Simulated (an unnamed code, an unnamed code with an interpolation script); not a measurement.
# Settings in Wannier-interpolated G0W0: K2PdCl4 (P4/mmm), part 2 of 2

How do the Wannier model and the GW settings move the interpolated bands of K2PdCl4 (P4/mmm)?

unnamed code; maximally localised Wannier functions, LDA, plane waves, PAW; PAW set soft_1. Known limits of the many-body steps: not at the basis limit; no spin polarisation; d states lean on the start; no spin-orbit coupling; coarse k mesh.

So far. Step 5 (Wannier model on 2×2×4): Near the gap the model misses directly solved bands by 3.4 meV r.m.s. and by 22 meV at most in the window tested. This tests the starting bands, not the corrections carried with them.

### 6. A faulty Wannier input

File input.yaml:

```yaml
crystal:
  lattice:
    - [7.0259, 0.0, 0.0]
    - [0.0, 7.0259, 0.0]
    - [0.0, 0.0, 4.0797]
  atoms:
    - { symbol: K, position: [0.0, 0.5, 0.5] }
    - { symbol: K, position: [0.5, 0.0, 0.5] }
    - { symbol: Pd, position: [0.0, 0.0, 0.0] }
    - { symbol: Cl, position: [0.23214, 0.23214, 0.0] }
    - { symbol: Cl, position: [0.76786, 0.23214, 0.0] }
    - { symbol: Cl, position: [0.76786, 0.76786, 0.0] }
    - { symbol: Cl, position: [0.23214, 0.76786, 0.0] }
kpoints:
  mp_grid: { grid: [2, 2, 4] }
hamiltonian:
  xc: lda
  pseudopotentials: { kind: paw, paw: { folder: soft_1 }, xc_functional: pbe }
scf:
  occupations: { method: fixed }
  n_extra_bands: 107
output:
  wannier:
    kmesh: [2, 2, 4]
    projections: [{ species: Cl, l: p, shell: 3 }, { species: Pd, l: d, shell: 4 }]
    minimise: true
    write_hr: true
    seedname: w
    conv_tol: 1.0e-06
    max_iter: 20000
    stability_check: false
    disentanglement: { window: [-2.21, 7.39] }
```

Started as:

```console
> dft run input.yaml --threads 8 --pin off --max-ram 18432MiB --backend cpu --events-out ev --progress --plain --runs-dir out
```

Numbers of over 12 decimals in the logs are rounded to 6 here.

The log of the run:

```text
[...]
Crystal: 7 atoms, lattice volume = 201.387 Å³
Basis set: ecut = 420 eV, 3945 PW (Γ)
Bands: 139, of which v1, the nominal top of the filled ones, is band 32 counted from 1 (31 counted from 0)
Symmetry: 16 space group operations
[...]
k-points: 9 of 16
[...]
SCF iter   1: F=—  HF=-14027.551244 eV  |F-HF|=—  |Δ(HF+E_count)|=         —  Δρ=6.59e-2  dr2=1.34e1  ethr=3.10e-3  ⟨swp⟩=4.1  Hψ=4440  notcnv=0  defer=899
[...]
SCF iter   9: F=-14022.993136 eV  HF=-14022.993136 eV  |F-HF|=2.47e-8  |Δ(HF+E_count)|=   4.55e-9  Δρ=2.59e-6  dr2=1.56e-8  ethr=1.56e-10  ⟨swp⟩=14.8  Hψ=11784  notcnv=0
SCF 1 converged in 9 iterations: F = -14022.993136 eV  dr2 = 1.56e-8
[...]
SCF converged after 9 iterations
Free energy (F): -14022.993136 eV
[...]
Internal energy: -14022.993136 eV  (E = F + TS)
E sigma→0 (E₀):  -14022.993136 eV
Fermi energy:    2.499158 eV
[...]
--- Band table (eV; the first three rows and the last of 9) ---
  k-point 0: bands = [... 28 lower, 1.6305, 1.7096, 2.4186, 2.4186, 4.6954, 6.4816, 7.8306, 9.4373, ... 103 higher]
  k-point 1: bands = [... 28 lower, 1.8047, 1.9951, 2.2976, 2.2976, 4.7141, 7.3409, 7.9967, 8.6680, ... 103 higher]
  k-point 2: bands = [... 28 lower, 1.9121, 2.1939, 2.1939, 2.4222, 4.7329, 6.7955, 8.9646, 9.1515, ... 103 higher]
  k-point 8: bands = [... 28 lower, 2.1139, 2.1139, 2.2091, 2.4992, 4.0379, 7.6175, 9.4459, 9.9495, ... 103 higher]
[...]
```

Run time: 5.4 s. Hardware: 8 threads of INTEL XEON PLATINUM 8581C at 2.10GHz (Emerald Rapids), shared host; peak memory 1.4 GiB.

This step gave:

```
gauge-invariant spread     : 20.20 Å²
diagonal spread            : 1.20e-4 Å²
off-diagonal spread        : 0.3927 Å²
total spread               : 20.59 Å²
least projectability       : 0.7989
localisation steps         : 14
disentanglement steps      : 22
r.m.s. interpolation error : 0.004821 eV
r.m.s. error near the gap  : 0.003645 eV
```

No frozen window. The electronic bands at the labelled points (eV, zero at the valence-band top; v1 is the highest filled band, c1 the lowest empty one):

```tsv
point	v4	v3	v2	v1	c1
Γ	-0.87	-0.79	-0.08	-0.08	2.20
halfway	-0.91	-0.62	-0.09	-0.05	2.05
X	-0.90	-0.53	-0.10	-0.02	1.90
halfway	-0.88	-0.33	-0.07	-0.02	1.65
M	-0.87	-0.20	-0.03	-0.03	1.39
halfway	-0.90	-0.44	-0.06	-0.06	1.85
Γ	-0.87	-0.79	-0.08	-0.08	2.20
halfway	-0.69	-0.50	-0.20	-0.20	2.21
Z	-0.59	-0.31	-0.31	-0.08	2.23
halfway	-0.50	-0.36	-0.30	-0.05	2.10
R	-0.45	-0.42	-0.29	-0.02	1.96
halfway	-0.40	-0.35	-0.34	-0.01	1.75
A	-0.39	-0.39	-0.29	0.00	1.54
halfway	-0.41	-0.35	-0.35	-0.03	1.93
Z	-0.59	-0.31	-0.31	-0.08	2.23
jump to X	-0.90	-0.53	-0.10	-0.02	1.90
halfway	-0.53	-0.41	-0.27	-0.17	1.93
R	-0.45	-0.42	-0.29	-0.02	1.96
jump to M	-0.87	-0.20	-0.03	-0.03	1.39
halfway	-0.43	-0.25	-0.23	-0.23	1.46
A	-0.39	-0.39	-0.29	0.00	1.54
```

The same for Kohn-Sham, solved directly:

```tsv
point	v4	v3	v2	v1	c1
Γ	-0.87	-0.79	-0.08	-0.08	2.20
X	-0.90	-0.53	-0.10	-0.02	1.90
M	-0.87	-0.20	-0.03	-0.03	1.39
Γ	-0.87	-0.79	-0.08	-0.08	2.20
Z	-0.59	-0.31	-0.31	-0.08	2.23
R	-0.45	-0.42	-0.29	-0.02	1.96
A	-0.39	-0.39	-0.29	0.00	1.54
Z	-0.59	-0.31	-0.31	-0.08	2.23
X	-0.90	-0.53	-0.10	-0.02	1.90
R	-0.45	-0.42	-0.29	-0.02	1.96
M	-0.87	-0.20	-0.03	-0.03	1.39
A	-0.39	-0.39	-0.29	0.00	1.54
```

The fault put into this input: nothing frozen.

### 7. G0W0: 2×2×4 mesh, 757 empty bands, screening to 140 eV, PAW set soft_1 files

Now the one-shot GW correction: screening in the RPA, then the self-energy of the levels asked for.

This step: G0W0 on LDA, plane waves, PAW; PAW set soft_1.

input.yaml, the sections that differ from step 6:

```yaml
scf:
  occupations: { method: fixed }
gw:
  n_empty_bands: 757
  ecut_chi: 140.0
  qp_bands: [v16, c1]
  screening: { model: contour_deformation }
# crystal, kpoints, hamiltonian: as in step 6
# output: removed
```

The log of the run:

```text
[...]
Crystal: 7 atoms, lattice volume = 201.387 Å³
Basis set: ecut = 420 eV, 3945 PW (Γ)
Bands: 39, of which v1, the nominal top of the filled ones, is band 32 counted from 1 (31 counted from 0)
Symmetry: 16 space group operations
[...]
k-points: 9 of 16
[...]
8    21     -0.5904   -22.4196     4.0365   -17.1402  0.7185    -1.9363    -1.8332  root ?
[...]
8    30      2.1139   -29.1491     4.1840   -23.9297  0.7418     1.0423     1.0785  root
     8    31      2.2090   -28.9463     3.9994   -23.8852  0.7498     1.1177     1.1474  root
     8    32      2.4991   -30.0347     3.9077   -25.1955  0.7525     1.5499     1.5675  root
     8    33      4.0378   -18.0620    -3.2133   -22.6545  0.7713     5.4402     5.4170  root
[key lines of the parts left out:]
SCF converged after 10 iterations
Free energy (F): -14022.993136 eV
Fermi energy:    2.499083 eV
```

It took 4.4 min on 8 threads; peak memory 7.5 GiB; 29 min of CPU time.

The G0W0 gap on the mesh is 3.664 eV.

### 8. G0W0: 2×2×4 mesh, 352 empty bands, screening to 84 eV, PAW set soft_1 files

input.yaml: that of step 7 with these lines changed.

```diff
@@ -21,4 +21,4 @@
 gw:
-  n_empty_bands: 757
-  ecut_chi: 140.0
+  n_empty_bands: 352
+  ecut_chi: 84
   qp_bands: [v16, c1]
```

The log of the run:

```text
[...]
Crystal: 7 atoms, lattice volume = 201.387 Å³
Basis set: ecut = 420 eV, 3945 PW (Γ)
Bands: 39, of which v1, the nominal top of the filled ones, is band 32 counted from 1 (31 counted from 0)
Symmetry: 16 space group operations
[...]
k-points: 9 of 16
[...]
8    23     -0.0697   -20.4150     2.8478   -16.5190  0.7240    -1.0757    -1.1179  root ?
[...]
8    30      2.1139   -29.1491     4.3544   -23.9297  0.7463     1.2275     1.2489  root
     8    31      2.2090   -28.9463     4.1910   -23.8852  0.7538     1.3214     1.3390  root
     8    32      2.4991   -30.0347     4.0849   -25.1955  0.7559     1.7336     1.7448  root
     8    33      4.0378   -18.0620    -3.0221   -22.6545  0.7783     5.6408     5.6081  root
[key lines of the parts left out:]
SCF converged after 10 iterations
Free energy (F): -14022.993136 eV
Fermi energy:    2.499083 eV
```

It took 59 s on 8 threads; peak memory 2.7 GiB.

The G0W0 gap on the mesh is 3.667 eV.

### 9. G0W0: 2×2×4 mesh, 757 empty bands, screening to 140 eV, plasmon pole, PAW set soft_1 files

input.yaml: that of step 8 with these lines changed.

```diff
@@ -21,5 +21,5 @@
 gw:
-  n_empty_bands: 352
-  ecut_chi: 84
+  n_empty_bands: 757
+  ecut_chi: 140.0
   qp_bands: [v16, c1]
-  screening: { model: contour_deformation }
+  screening: { model: godby_needs }
```

The log of the run:

```text
[...]
Crystal: 7 atoms, lattice volume = 201.387 Å³
Basis set: ecut = 420 eV, 3945 PW (Γ)
Bands: 39, of which v1, the nominal top of the filled ones, is band 32 counted from 1 (31 counted from 0)
Symmetry: 16 space group operations
[...]
k-points: 9 of 16
[...]
0    24      0.6660   -20.7407     2.9948   -16.2689  0.7859    -0.8313    -0.8110  root
[...]
8    30      2.1139   -29.1491     4.2070   -23.9297  0.7790     1.0936     1.1015  root
     8    31      2.2090   -28.9463     4.0500   -23.8852  0.7808     1.1890     1.1980  root
     8    32      2.4991   -30.0347     3.9749   -25.1955  0.7826     1.6289     1.6348  root
     8    33      4.0378   -18.0620    -3.0445   -22.6545  0.7930     5.5966     5.5858  root
[key lines of the parts left out:]
SCF converged after 10 iterations
Free energy (F): -14022.993136 eV
Fermi energy:    2.499083 eV
```

Run time: 9.1 min. Hardware: 8 threads; peak memory 7.6 GiB.

The G0W0 gap on the mesh is 3.753 eV.

### 10. Interpolated results

Times are wall times on 8 threads of INTEL XEON PLATINUM 8581C at 2.10GHz (Emerald Rapids), shared host, good to a factor of about two.

```tsv
GW mesh	empty bands	cutoff (eV)	frequency	gap on mesh (eV)	gap over zone (eV)	direct gap (eV)	valence width (eV)	GW time
2×2×4	757	140	contour deformation	3.664	3.664	3.849	4.496	4.4 min
2×2×4	352	84	contour deformation	3.667	3.667	3.845	4.531	59 s
2×2×4	757	140	plasmon pole	3.753	3.753	3.951	4.846	9.1 min
```

### 11. What came out

```
2×2×4 mesh, 757 empty bands, screening to 140 eV, PAW set soft_1 files               : 3.66 eV
2×2×4 mesh, 352 empty bands, screening to 84 eV, PAW set soft_1 files                : 3.67 eV
2×2×4 mesh, 757 empty bands, screening to 140 eV, plasmon pole, PAW set soft_1 files : 3.75 eV
```

In words: The largest change, +0.09 eV in the gap over the zone, comes with 2×2×4 mesh, 757 empty bands, screening to 140 eV, plasmon pole, PAW set soft_1 files. The first run is a reference, not a converged one, and where a row moves several settings no single cause can be named. Nothing frozen (2×2×4): the miss near the gap goes from 3 (the model on 2×2×4) to 4 meV and the total spread from 20.6 to 20.6 Å². With 2×2×4 mesh, 352 empty bands, screening to 84 eV, PAW set soft_1 files the gap over the zone moves by +0.003 eV and that on the mesh by +0.003 eV. With 2×2×4 mesh, 757 empty bands, screening to 140 eV, plasmon pole, PAW set soft_1 files the gap over the zone moves by +0.09 eV and that on the mesh by +0.09 eV. Gaps over the zone and on the mesh differ where an edge lies off the mesh, or where a GW run starts from another density: the starting gap over the zone is 1.390 eV, on the GW meshes it is 1.390 eV. The 2×2×4 mesh is coarse for this cell (its supercell is 14 Å along the shortest edge). The RPA ε∞ on it, from the LDA start, is 2.38 and 2.91; such meshes misread the long-range screening, most where the gap is narrow. The runs have no spin polarisation. For a closed low-spin shell that is the natural state; where a d or f shell is open it is a constraint, and the gap is then not the crystal's own. With d states at the gap, one-shot GW leans hard on its start. The many-body steps are scalar-relativistic: spin-orbit coupling is not in them.

[Paths, hosts, dates, memory and timing lines, banners, echoed tables and standing remarks are left out of the program output.]

[Logs are printed without paths, hosts, clocks, repeated set-up lines and the standing remarks that a program may print on its own settings, such as how far it seeks lower states.]

[Runs of the session that timed out or met a known fault of the program may be left out.]

[Hosts, paths, dates, database ids (printed as entryN), source tags and the programs' standing remarks are cut or masked in the printed files.]
